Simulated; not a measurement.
# Diamond (Fd-3m, 2 atoms a cell): how G0W0 depends on its starting point, part 2 of 2

Aim: G0W0 for Diamond (Fd-3m, 2 atoms a cell) on several starting functionals, at one mesh, band count and screening cutoff.

G0W0 on several functionals, plane waves, PAW. Known limits of the many-body steps: not at the basis limit.

So far. Step 2 (G0W0 on LDA): The gap on the mesh goes from 4.13 eV to 5.54 eV, a correction of +1.42 eV. Between the two edge states, bare exchange in place of the xc potential would open the gap by 7.75 eV, and correlation takes back 6.33 eV. Step 3 (G0W0 on PBE): Against the run with 12×12×12 mesh, 101 empty bands, screening to 250 eV, hard PAW files on LDA, the gap moves by +0.03 eV, while the start moved by +0.03 eV.

In doubt: masses and optical values from hybrid runs of this build are listed as unsure (steps 4, 5), which bears on the screening that GW takes from such a start.

### Step 4. G0W0 on HSE06

This step: G0W0 on HSE06, plane waves, PAW.

input.yaml reads:

```yaml
crystal:
  lattice:
    - [0.0, 1.78337, 1.78337]
    - [1.78337, 0.0, 1.78337]
    - [1.78337, 1.78337, 0.0]
  atoms:
    - { symbol: C, position: [0.0, 0.0, 0.0] }
    - { symbol: C, position: [0.25, 0.25, 0.25] }
kpoints:
  mp_grid: { grid: [12, 12, 12] }
hamiltonian:
  xc: hse06
  pseudopotentials: { kind: paw, source: dft }
scf:
  occupations: { method: fixed }
gw:
  n_empty_bands: 101
  ecut_chi: 250
  qp_bands: [v2, c2]
  qp_kpoints: band_edges
  screening: { model: contour_deformation }
```

On the command line:

```
> dft run input.yaml --threads 4 --pin off --max-ram 138240MiB --backend cuda --events-out ev --progress --plain --runs-dir out --devices 1 --max-vram 26GiB
```

Numbers of over 12 decimals in the logs are rounded to 6 here.

Log:

```text
GPUs: using 1 of 1 available (devices: 1).
[...]
davidson cushion auto → on  (no smearing: the cushion is to keep the highest requested band from converging to the state above it; pin scf.eigensolver.cushion to override)
[...]
GPU FFT provider: cuFFT
GPU libraries: cuBLAS 13.8.2, cuFFT 12.4.0, cuSOLVER 12.3.4
Crystal: 2 atoms, lattice volume = 11.344 Å³
Basis set: ecut = 820 eV, 609 PW (Γ)
[...]
1     5     20.1718   -10.1210    -5.0839   -15.5631  0.8449    20.5304    20.5299  root
     1     6     20.1718   -10.1210    -5.0839   -15.5631  0.8449    20.5304    20.5299  root
[...]
71     3      3.7112   -20.7266     3.5775   -16.7384  0.8117     3.2993     3.3005  root
    71     4      3.7112   -20.7266     3.5775   -16.7384  0.8117     3.2993     3.3005  root
    71     5     24.9039    -7.5629    -5.9829   -13.6936  0.8386    25.0518    25.0517  root
    71     6     24.9039    -7.5629    -5.9829   -13.6936  0.8386    25.0518    25.0517  root
[key lines of the parts left out:]
Free energy (F): -501.765097 eV
Fermi energy:    12.742588 eV
```

The job ended after 2.5 min (1 × NVIDIA H100 80GB HBM3 (shared by 3 runs) with 4 threads of AMD EPYC 7R13 (Zen 3), shared host; peak memory 2.1 GiB; 3.8 min of CPU time).

This step gave:

| Quantity | Value |
| --- | --- |
| bands summed | 105 |
| RPA ε∞ on this mesh (eigenvalues) | 4.828, 4.828, 4.828 |
| plane waves in the screening matrix | 113 |
| G0W0 gap on the mesh | 5.982 eV |
| k of the valence top | 0, 0, 0 |
| k of the conduction bottom | 0, 0.3333, 0.3333 |
| starting gap on the mesh | 5.316 eV |
| least direct G0W0 gap on the computed points | 7.838 eV |

Against the run with 12×12×12 mesh, 101 empty bands, screening to 250 eV, hard PAW files on PBE, the gap moves by +0.41 eV, while the start moved by +1.16 eV.

### Step 5. G0W0 on PBE0

This step: G0W0 on PBE0, plane waves, PAW.

Edit input.yaml of step 4 so:

```diff
@@ -11,3 +11,3 @@
 hamiltonian:
-  xc: hse06
+  xc: pbe0
   pseudopotentials: { kind: paw, source: dft }
```

Log:

```text
GPUs: using 1 of 1 available (devices: 1).
[...]
GPU FFT provider: cuFFT
GPU libraries: cuBLAS 13.8.2, cuFFT 12.4.0, cuSOLVER 12.3.4
Crystal: 2 atoms, lattice volume = 11.344 Å³
Basis set: ecut = 820 eV, 609 PW (Γ)
Bands: 8, of which v1, the nominal top of the filled ones, is band 4 counted from 1 (3 counted from 0)
Symmetry: 48 space group operations
[...]
k-points: 72 of 1728
[...]
1     5     20.5356   -10.1133    -5.0046   -15.2005  0.8506    20.6182    20.6182  root
     1     6     20.5356   -10.1133    -5.0046   -15.2005  0.8506    20.6182    20.6182  root
[...]
71     3      3.2916   -20.7317     3.4507   -17.1644  0.8204     3.1749     3.1750  root
    71     4      3.2916   -20.7317     3.4507   -17.1644  0.8204     3.1749     3.1750  root
    71     5     25.3090    -7.5585    -5.8707   -13.2863  0.8452    25.1661    25.1660  root
    71     6     25.3090    -7.5585    -5.8707   -13.2863  0.8452    25.1661    25.1660  root
[key lines of the parts left out:]
Free energy (F): -501.878648 eV
Fermi energy:    12.378354 eV
```

The job ended after 2.1 min (1 × NVIDIA H100 80GB HBM3 (shared by 3 runs) with 4 threads; peak memory 2 GiB; 3.7 min of CPU time).

This step gave:

```
bands summed                                 : 105
RPA ε∞ on this mesh (eigenvalues)            : 4.606, 4.606, 4.606
plane waves in the screening matrix          : 113
G0W0 gap on the mesh                         : 6.121 eV
k of the valence top                         : 0, 0, 0
k of the conduction bottom                   : 0, 0.3333, 0.3333
starting gap on the mesh                     : 6.060 eV
least direct G0W0 gap on the computed points : 7.982 eV
```

Against the run with 12×12×12 mesh, 101 empty bands, screening to 250 eV, hard PAW files on HSE06, the gap moves by +0.14 eV, while the start moved by +0.74 eV.

### Step 6. The starts together

All on the 12×12×12 mesh with 101 empty bands and screening to 250 eV. Times are wall times on 1 × NVIDIA H100 80GB HBM3 (shared by 3 runs) with 4 threads of AMD EPYC 7R13 (Zen 3), shared host, good to a factor of about two.

| start | starting gap (eV) | shift (eV) | G0W0 gap (eV) | RPA ε∞ (harmonic mean) | Z (valence, conduction) | time |
| --- | --- | --- | --- | --- | --- | --- |
| LDA | 4.13 | +1.42 | 5.54 | 5.57 | 0.83, 0.84 | 1.7 min |
| PBE | 4.16 | +1.42 | 5.58 | 5.54 | 0.83, 0.84 | 91 s |
| HSE06 | 5.32 | +0.67 | 5.98 | 4.83 | 0.85, 0.86 | 2.5 min |
| PBE0 | 6.06 | +0.06 | 6.12 | 4.61 | 0.85, 0.86 | 2.1 min |

How the two edges are built up, in eV (the quasiparticle level is the starting level plus Σx plus Σc less Vxc):

| run | edge | start | Σx | Σc | Vxc | Z | QP |
| --- | --- | --- | --- | --- | --- | --- | --- |
| LDA | valence top | 13.10 | -20.03 | 1.33 | -18.01 | 0.83 | 12.42 |
| LDA | conduction bottom | 17.23 | -9.80 | -5.00 | -15.53 | 0.84 | 17.96 |
| PBE | valence top | 13.36 | -20.05 | 1.39 | -17.77 | 0.83 | 12.47 |
| PBE | conduction bottom | 17.52 | -9.77 | -4.96 | -15.26 | 0.84 | 18.05 |
| HSE06 | valence top | 12.74 | -20.13 | 1.35 | -18.29 | 0.85 | 12.25 |
| HSE06 | conduction bottom | 18.06 | -9.59 | -4.76 | -14.52 | 0.86 | 18.23 |
| PBE0 | valence top | 12.38 | -20.14 | 1.29 | -18.65 | 0.85 | 12.19 |
| PBE0 | conduction bottom | 18.44 | -9.58 | -4.69 | -14.14 | 0.86 | 18.31 |

For a hybrid start, Vxc holds its share of exact exchange.

### Step 7. Results

| Quantity | Value |
| --- | --- |
| G0W0@LDA | 5.54 eV (start 4.13 eV) |
| G0W0@PBE | 5.58 eV (start 4.16 eV) |
| G0W0@HSE06 | 5.98 eV (start 5.32 eV) |
| G0W0@PBE0 | 6.12 eV (start 6.06 eV) |
| known limits | not at the basis limit |

The starting gaps span 1.93 eV and the G0W0 gaps 0.58 eV. Between LDA and PBE0, 0.58 eV of the 1.93 eV survives, 30 %. PBE0 screens less than LDA (ε∞ 4.61 against 5.57). Of the 0.58 eV by which its G0W0 gap is higher, the correlation part gives +0.36 eV, and exchange with the one-particle terms, which follow the orbitals, +0.22 eV. The smallest correction, +0.06 eV, is on PBE0, the start nearest to reproducing itself. Bands and cutoff are finite, so the gap is not at the basis limit. The miss can reach some tenths of an eV and take either sign; the mesh is an error of its own.

[Paths, hosts, dates, memory and timing lines, banners, echoed tables and standing remarks are left out of the program output.]

[Logs are printed without paths, hosts, clocks, repeated set-up lines and the standing remarks that a program may print on its own settings, such as how far it seeks lower states.]

[Runs of the session that timed out or met a known fault of the program may be left out.]

[Cells called generated may have been cut or substituted from an entry of the Crystallography Open Database or the Materials Project.]

[Hosts, paths, dates, database ids (printed as entryN), source tags and the programs' standing remarks are cut or masked in the printed files.]
